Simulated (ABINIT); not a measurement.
Planning a run of ABINIT 10.8.3 on SiO2 (Ama2). The input:

```
acell 3*1.0 Angstrom
rprim 
  8.277060030000 0.000000000000 0.000000000000
  0.000000000000 4.404337970000 2.481015402100
  0.000000000000 -4.404337970000 2.481015402100
ntypat 2
znucl 14 8
natom 12
typat 1 1 1 1 2 2 2 2 2 2 2 2
xred 
  0.937329060000 0.668673480000 0.340236570000
  0.437329060000 0.340236570000 0.668673480000
  0.562670940000 0.668673480000 0.340236570000
  0.062670940000 0.340236570000 0.668673480000
  0.000000000000 0.603416780000 0.603416780000
  0.543319730000 0.031927880000 0.465325530000
  0.250000000000 0.261231990000 0.573612520000
  0.456680270000 0.465325530000 0.031927880000
  0.750000000000 0.573612520000 0.261231990000
  0.043319730000 0.465325530000 0.031927880000
  0.500000000000 0.603416780000 0.603416780000
  0.956680270000 0.031927880000 0.465325530000
pp_dirpath "pseudos"
pseudos "Si.upf, O.upf"
ecut 36
ngkpt 1 2 2
nshiftk 1
shiftk 0 0 0
kptopt 1
chksymbreak 0
istwfk *1
occopt 1
irdwfk 1
optdriver 4
nband 314
gwcalctyp 0
ecutsigx 36
symsigma 1
nkptgw 3
kptgw 
  0.0000000000 0.0000000000 0.0000000000
  0.0000000000 0.5000000000 0.0000000000
  0.0000000000 0.5000000000 0.5000000000
bdgw 
  9 36
  9 36
  9 36
ecuteps 3.9
irdscr 1
ppmodel 1
indata_prefix "in"
outdata_prefix "out"
tmpdata_prefix "tmp"
```

```sh
OMP_NUM_THREADS=1 mpirun -n 8 abinit run.abi > log
```

**Question.** Estimate wall time and host memory on 8 MPI ranks of Intel Xeon Platinum 8559C (Emerald Rapids), shared host.

It took 2.4 min; on shared hardware allow 72 s to 4.8 min. Peak host memory was 3.8 GiB.

[Paths, hosts, dates, memory and timing lines, banners, echoed tables and standing remarks are left out of the program output.]

[Logs are printed without paths, hosts, clocks, repeated set-up lines and the standing remarks that a program may print on its own settings, such as how far it seeks lower states.]

[Runs of the session that timed out or met a known fault of the program may be left out.]

[Hosts, paths, dates, database ids (printed as entryN), source tags and the programs' standing remarks are cut or masked in the printed files.]

[G0W0 gaps are taken among the corrected bands and points alone; a level outside them can change the order at an edge.]

[Where the unnamed code stands beside ABINIT at settings called matched, ABINIT's density can come from a denser mesh and the files from another edition; pairs whose starting gaps differed by over 0.03 eV were left out, so agreement reads better than it is.]
